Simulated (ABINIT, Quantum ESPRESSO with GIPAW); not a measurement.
# Shieldings in CaO (Lime) in space group Fm-3m from a nuclear dipole's orbital moment, part 2 of 3

Aim: the absolute shielding of each site of CaO (Lime) in space group Fm-3m by linear response (GIPAW) and by the converse method, at several levels, with their costs.

ABINIT 10.8.3 and Quantum ESPRESSO with GIPAW.

So far: The starting structure; GIPAW: ground state; GIPAW: response.

## Step 4: Converse method: dipole on Ca1; PBE, zora 0, 22 Ha, 3×3×3 (4 shifts)

Level of this step: DFT, PBE, plane-wave PAW (JTH 2.0), scalar-relativistic datasets, non-relativistic dipole terms (zora 0), shielding from the orbital moment that a nuclear dipole induces (ABINIT).

A nuclear dipole of one atomic unit is put on one atom. The ground state with the dipole is followed by the k-derivatives of the wave functions, and the induced orbital moment, with its sign turned, is the shielding tensor applied to the dipole's direction; the site's symmetry gives the rest. The dipole breaks time reversal, so the whole zone is sampled. JTH 2.0 datasets hold the cores' Lamb term.

The input, run.abi:

```
ndtset 2
acell 3*1.0 Angstrom
rprim
  0.00000000 2.40650000 2.40650000
  2.40650000 0.00000000 2.40650000
  2.40650000 2.40650000 0.00000000
natom 2
ntypat 2
znucl 20 8
typat 1 2
xred
  0.00000000 0.00000000 0.00000000
  0.50000000 0.50000000 0.50000000
pseudos "Ca_PBE_JTH.xml, O_PBE_JTH.xml"
ecut 22
pawecutdg 44
pawovlp -1
kptopt 3
ngkpt 3 3 3
nshiftk 4
shiftk 0.5 0.5 0.5  0.5 0 0  0 0.5 0  0 0 0.5
nband 8
occopt 1
nsym 1
symmorphi 0
istwfk *1
chkprim 0
chksymbreak 0
chksymtnons 0
optforces 0
optstress 0
pawcpxocc 2
usexcnhat 0
paral_atom 0
paral_kgb 0
prtden 0
prteig 0
prtebands 0
prtgsr 0
natnd 1
iatnd 1
atndlist 1 0 0
tolvrs1 1d-14
nstep1 50
rfddk2 1
rfdir2 1 1 1
iscf2 -3
getwfk2 -1
orbmag2 2
tolwfr2 1d-18
nstep2 30
prtwf2 0
```

Started as:

```console
$ abinit run.abi > log
```

Numbers of over 12 decimals in the logs are rounded to 6 here.

Output:

```text
DATASET    1 : space group P1 (#  1); Bravais aP (primitive triclinic)
[...]
Values of the parameters that define the memory need for DATASET  1.
     intxc =       0    ionmov =       0      iscf =      17    lmnmax =      18
     lnmax =       6     mgfft =      30  mpssoang =       3    mqgrid =    3001
     natom =       2  nloc_mem =       2    nspden =       1   nspinor =       1
    nsppol =       1      nsym =       1    n1xccc =       1    ntypat =       2
    occopt =       1   xclevel =       2
       mpw =         932          nfft =       27000          nkpt =         108
 PAW method is used; the additional fine FFT grid is defined by:
   mgfftf=        40    nfftf =     64000
[...]
DATASET    2 : space group P1 (#  1); Bravais aP (primitive triclinic)
[...]
Values of the parameters that define the memory need for DATASET  2 (RF).
     intxc =       0      iscf =      -3    lmnmax =      18     lnmax =       6
     mgfft =      30  mpssoang =       3    mqgrid =    3001     natom =       2
  nloc_mem =       2    nspden =       1   nspinor =       1    nsppol =       1
      nsym =       1    n1xccc =       1    ntypat =       2    occopt =       1
   xclevel =       2
      nfft =       27000          nkpt =         108
[...]
acell      1.8897261259E+00  1.8897261259E+00  1.8897261259E+00 Bohr
              amu      4.00780000E+01  1.59994000E+01
         atndlist      1.0000000000E+00  0.0000000000E+00  0.0000000000E+00
[...]
ecut      2.20000000E+01 Hartree
           getwfk1          0
           getwfk2         -1
            iatnd        1    0
             iscf1         17
             iscf2         -3
     [istwfk list left out]
              ixc     -101130
           jdtset        1    2
     [kpt list left out]
           kptopt           3
         kptrlatt        3   -3    3     -3    3    3     -3   -3    3
[...]
natnd           1
            natom           2
            nband           8
           ndtset           2
            ngfft          30      30      30
          ngfftdg          40      40      40
             nkpt         108
            nstep1         50
            nstep2         30
             nsym           1
           ntypat           2
        nucdipmom      1.0000000000E+00  0.0000000000E+00  0.0000000000E+00
[...]
occ      2.000000  2.000000  2.000000  2.000000  2.000000  2.000000
[...]
optforces           0
        optstress           0
           orbmag1          0
           orbmag2          2
        pawcpxocc           2
        pawecutdg      4.40000000E+01 Hartree
          pawovlp     -1.0000000000E+00
[...]
rfddk1          0
            rfddk2          1
            rprim      0.0000000000E+00  2.4065000000E+00  2.4065000000E+00
[...]
shiftk      5.00000000E-01  5.00000000E-01  5.00000000E-01
          spgroup           1
        symmorphi           0
           tolvrs1     1.00000000E-14
           tolvrs2     0.00000000E+00
           tolwfr1     0.00000000E+00
           tolwfr2     1.00000000E-18
            typat      1  2
        usexcnhat           0
           useylm           1
     [wtk list left out]
[...]
xred      0.0000000000E+00  0.0000000000E+00  0.0000000000E+00
[...]
znucl       20.00000    8.00000
[...]
dimensions: {natom: 2, nkpt: 108, mband: 8, nsppol: 1, nspinor: 1, nspden: 1, mpw: 932, }
cutoff_energies: {ecut:  22.0, pawecutdg:  44.0, }
electrons: {nelect:   1.60000000E+01, charge:   0.00000000E+00, occopt:   1.00000000E+00, tsmear:   1.00000000E-02, }
[...]
Unit cell volume ucvol=  1.8809801E+02 bohr^3
[...]
Coarse grid specifications (used for wave-functions):
[...]
Fine grid specifications (used for densities):
[...]
3.33066450E+02                                ecore*ucvol(ha*bohr**3)
[...]
solver: {iscf: 17, nstep: 50, nline: 4, wfoptalg: 10, }
tolerances: {tolvrs: 1.00E-14, }
[...]
ETOT  1  -53.342116426308    -5.334E+01 4.479E-01 2.389E+01
 ETOT  2  -53.354644022328    -1.253E-02 3.749E-04 2.169E+01
 ETOT  3  -53.333691993679     2.095E-02 4.367E-04 9.962E-01
 ETOT  4  -53.334414935934    -7.229E-04 4.650E-05 1.880E-01
 ETOT  5  -53.334045613617     3.693E-04 2.223E-05 4.121E-03
 ETOT  6  -53.334066486921    -2.087E-05 1.727E-07 1.000E-04
 ETOT  7  -53.334066694540    -2.076E-07 2.668E-09 3.378E-05
 ETOT  8  -53.334066888466    -1.939E-07 2.605E-09 7.602E-07
 ETOT  9  -53.334066892310    -3.843E-09 1.871E-11 3.439E-07
 ETOT 10  -53.334066892191     1.184E-10 2.771E-11 2.259E-08
 ETOT 11  -53.334066892168     2.348E-11 4.604E-12 3.734E-09
 ETOT 12  -53.334066892166     1.421E-12 3.628E-13 1.451E-10
 ETOT 13  -53.334066892167    -4.334E-13 1.898E-14 6.313E-11
 ETOT 14  -53.334066892167    -2.842E-14 4.189E-15 6.684E-12
 ETOT 15  -53.334066892167    -1.705E-13 1.457E-15 2.349E-12
 ETOT 16  -53.334066892167    -2.274E-13 3.372E-16 2.202E-14
[...]
f-sum rule ratio=    9.2153778343E-01
 Expectation of eigenvalue derivatives (hartree) for nkpt= 108  k points:
  (in case of degenerate eigenvalues, averaged derivative)
 [levels by k-point left out]

 Nine components of 2nd-order total energy (hartree) are
 1,2,3: 0th-order hamiltonian combined with 1st-order wavefunctions
     kin0=   4.09797858E+01 eigvalue=   1.90076506E+00  local=  -2.34894067E+01  nclr dpl0=  -3.88591503E-08
 4,5,6: 1st-order hamiltonian combined with 1st and 0th-order wfs
     kin1=  -4.22196528E+01  Hartree=   0.00000000E+00     xc=   0.00000000E+00  nclr dpl1=  -1.05865807E-10
 7,8,9: eventually, occupation + non-local contributions
    edocc=   0.00000000E+00     enl0=   1.51911231E+00   enl1=  -1.11250476E+00
 10: eventually, PAW "on-site" Hxc contribution: epaw1=   0.00000000E+00
 1-10 gives the relaxation energy (to be shifted if some occ is /=2.0)
   erelax=  -2.24219011E+01
 11 Contribution from 1st-order change of wavefunctions overlap
 eovl1 =  -7.55822342E-01
  No Ewald or frozen-wf contrib.: the relaxation energy is the total one
 2DEtotal=   -0.2242190114E+02 Ha. Also 2DEtotal=   -0.610131012293E+03 eV
    (  non-var. 2DEtotal :   -2.2421901139E+01 Ha)
[...]
symkpt : not enough symmetry to change the number of k points.

 Initialisation of the first-order wave-functions :
  ireadwf=   0
[...]
solver: {iscf: -3, nstep: 30, nline: 4, wfoptalg: 10, }
tolerances: {tolwfr: 1.00E-18, }
[...]
At SCF step   11   max residual=  9.99E-19 < tolwfr=  1.00E-18 =>converged.
[...]
----iterations are completed or convergence reached----
[...]
f-sum rule ratio=    9.2153778339E-01
 Expectation of eigenvalue derivatives (hartree) for nkpt= 108  k points:
  (in case of degenerate eigenvalues, averaged derivative)
 [levels by k-point left out]

 Nine components of 2nd-order total energy (hartree) are
 1,2,3: 0th-order hamiltonian combined with 1st-order wavefunctions
     kin0=   4.09797858E+01 eigvalue=   1.90076505E+00  local=  -2.34894067E+01  nclr dpl0=  -3.88591504E-08
 4,5,6: 1st-order hamiltonian combined with 1st and 0th-order wfs
     kin1=  -4.22196528E+01  Hartree=   0.00000000E+00     xc=   0.00000000E+00  nclr dpl1=  -1.05865789E-10
 7,8,9: eventually, occupation + non-local contributions
    edocc=   0.00000000E+00     enl0=   1.51911231E+00   enl1=  -1.11250476E+00
 10: eventually, PAW "on-site" Hxc contribution: epaw1=   0.00000000E+00
 1-10 gives the relaxation energy (to be shifted if some occ is /=2.0)
   erelax=  -2.24219011E+01
 11 Contribution from 1st-order change of wavefunctions overlap
 eovl1 =  -7.55822342E-01
  No Ewald or frozen-wf contrib.: the relaxation energy is the total one
 2DEtotal=   -0.2242190114E+02 Ha. Also 2DEtotal=   -0.610131012270E+03 eV
    (  non-var. 2DEtotal :   -2.2421901138E+01 Ha)
[...]
symkpt : not enough symmetry to change the number of k points.

 Initialisation of the first-order wave-functions :
  ireadwf=   0
[...]
solver: {iscf: -3, nstep: 30, nline: 4, wfoptalg: 10, }
tolerances: {tolwfr: 1.00E-18, }
[...]
ETOT  2  -22.421764134629     -2.374E-02 1.114E-03 0.000E+00
 ETOT  3  -22.421899841597     -1.357E-04 1.620E-05 0.000E+00
 ETOT  4  -22.421901124337     -1.283E-06 1.906E-07 0.000E+00
 ETOT  5  -22.421901139040     -1.470E-08 2.627E-09 0.000E+00
 ETOT  6  -22.421901139224     -1.843E-10 3.520E-11 0.000E+00
 ETOT  7  -22.421901139227     -2.455E-12 4.859E-13 0.000E+00
 ETOT  8  -22.421901139227     -6.750E-14 6.884E-15 0.000E+00
 ETOT  9  -22.421901139227      7.105E-15 9.639E-17 0.000E+00
 ETOT 10  -22.421901139227      7.105E-15 1.406E-18 0.000E+00
 ETOT 11  -22.421901139227      0.000E+00 9.988E-19 0.000E+00

 At SCF step   11   max residual=  9.99E-19 < tolwfr=  1.00E-18 =>converged.
[...]
----iterations are completed or convergence reached----
[...]
f-sum rule ratio=    9.2153778339E-01
 Expectation of eigenvalue derivatives (hartree) for nkpt= 108  k points:
  (in case of degenerate eigenvalues, averaged derivative)
 [levels by k-point left out]

 Nine components of 2nd-order total energy (hartree) are
 1,2,3: 0th-order hamiltonian combined with 1st-order wavefunctions
     kin0=   4.09797858E+01 eigvalue=   1.90076506E+00  local=  -2.34894067E+01  nclr dpl0=  -3.88591504E-08
 4,5,6: 1st-order hamiltonian combined with 1st and 0th-order wfs
     kin1=  -4.22196528E+01  Hartree=   0.00000000E+00     xc=   0.00000000E+00  nclr dpl1=  -1.05865770E-10
 7,8,9: eventually, occupation + non-local contributions
    edocc=   0.00000000E+00     enl0=   1.51911231E+00   enl1=  -1.11250476E+00
 10: eventually, PAW "on-site" Hxc contribution: epaw1=   0.00000000E+00
 1-10 gives the relaxation energy (to be shifted if some occ is /=2.0)
   erelax=  -2.24219011E+01
 11 Contribution from 1st-order change of wavefunctions overlap
 eovl1 =  -7.55822342E-01
  No Ewald or frozen-wf contrib.: the relaxation energy is the total one
 2DEtotal=   -0.2242190114E+02 Ha. Also 2DEtotal=   -0.610131012269E+03 eV
    (  non-var. 2DEtotal :   -2.2421901138E+01 Ha)
[...]
Orbital magnetic moment computed with DFPT derivative wavefunctions

 Orbital magnetic moment, Cartesian directions :
 -9.68578948E-04  3.62414458E-10  1.03816803E-09

 Chern vector, Cartesian directions :
 -3.34660206E-07 -1.27163256E-11 -1.76658823E-13

 Orbital magnetic moment, term-by-term breakdown :
     rho(1) CC :  -9.99757474E-04  1.06379878E-09  2.36502960E-10
    rho(1) VV1 :   3.03288454E-04  1.36675096E-12 -1.34017299E-12
    rho(1) VV2 :   6.30159904E-06  1.21273610E-11 -4.13118231E-11
     rho(0) NL :   3.37403284E-04 -9.23090423E-10  4.72307301E-10
   <L_R> terms :   6.79040005E-04  2.08197827E-10  3.71998215E-10
 <A0.An> terms :  -2.97987217E-05  1.41574540E-14  1.15543417E-14
    Lamb terms :  -1.26505609E-03  0.00000000E+00  0.00000000E+00
 Chern vector, term-by-term breakdown :
  Ch CC :   1.58089538E-06 -1.27204091E-11 -1.92769386E-13
 Ch vv1 :  -1.91555559E-06  4.08353966E-15  1.61105458E-14
 Ch vv2 :  -2.64697796E-21 -3.34532174E-20  1.68997909E-20
[...]
---- first-order wavefunction calculations are completed ----

 respfn : d/dk was computed, but no 2DTE, so no DDB output.

== END DATASET(S) ==

[key lines of the parts left out:]
Total energy DC (eV): -2.05662741141597E+04
```

Along the dipole the shielding is 968.6 ppm. The Chern vector, which should vanish, has length 3.3e-07. In mesh series on salts like this, lengths over 2.5e-7 went with errors from several ppm on light ions to many hundreds on heavy ones, so the run counts as not converged.

## Step 5: Converse method: dipole on Ca1; PBE, zora 1, 22 Ha, 3×3×3 (4 shifts)

Against a zora 0 run on the same mesh, the kinetic-energy ZORA terms of the dipole are switched on, without spin-orbit coupling, to see what they add.

run.abi: that of step 4 with these lines changed.

```diff
@@ -23,2 +23,3 @@
 occopt 1
+zora 1
 nsym 1
```

Started as:

```console
$ abinit run.abi > log
```

Output:

```text
[... set-up and SCF cycles left out ...]

 Orbital magnetic moment computed with DFPT derivative wavefunctions

 Orbital magnetic moment, Cartesian directions :
 -9.71338188E-04  1.94087192E-10  8.89847563E-10

 Chern vector, Cartesian directions :
 -3.29492449E-07  3.47477797E-13 -7.33869250E-13

 Orbital magnetic moment, term-by-term breakdown :
     rho(1) CC :  -9.92492783E-04 -1.70710241E-10  3.74476021E-10
    rho(1) VV1 :   3.00419818E-04  1.29734115E-10  1.12979006E-10
    rho(1) VV2 :   6.24774002E-06  8.72701865E-12  7.20402358E-12
     rho(0) NL :   3.36158253E-04  5.03723037E-10  7.98859384E-10
   <L_R> terms :   6.73183599E-04 -2.77398775E-10 -4.03677653E-10
 <A0.An> terms :  -2.97987211E-05  1.20384398E-14  6.78111615E-15
    Lamb terms :  -1.26505609E-03  0.00000000E+00  0.00000000E+00
 Chern vector, term-by-term breakdown :
  Ch CC :   1.56902214E-06  1.26166267E-12  2.48562219E-13
 Ch vv1 :  -1.89851459E-06 -9.14184908E-13 -9.82431443E-13
 Ch vv2 :  -9.10560418E-21  3.15638856E-20 -2.60282486E-20
[...]
---- first-order wavefunction calculations are completed ----

 respfn : d/dk was computed, but no 2DTE, so no DDB output.

== END DATASET(S) ==
```

Along the dipole the shielding is 971.3 ppm. The Chern vector, which should vanish, has length 3.3e-07. In mesh series on salts like this, lengths over 2.5e-7 went with errors from several ppm on light ions to many hundreds on heavy ones, so the run counts as not converged.

(Part 2 of 3 ends here.)

[Banner, clock, file and dataset-listing lines were taken out of the logs.]

[Logs are printed without paths, hosts, clocks, repeated set-up lines and the standing remarks that a program may print on its own settings, such as how far it seeks lower states.]

[Hosts, paths, dates, database ids (printed as entryN), source tags and the programs' standing remarks are cut or masked in the printed files.]

[This study's Quantum ESPRESSO runs used a patched development version (8.0dev).]
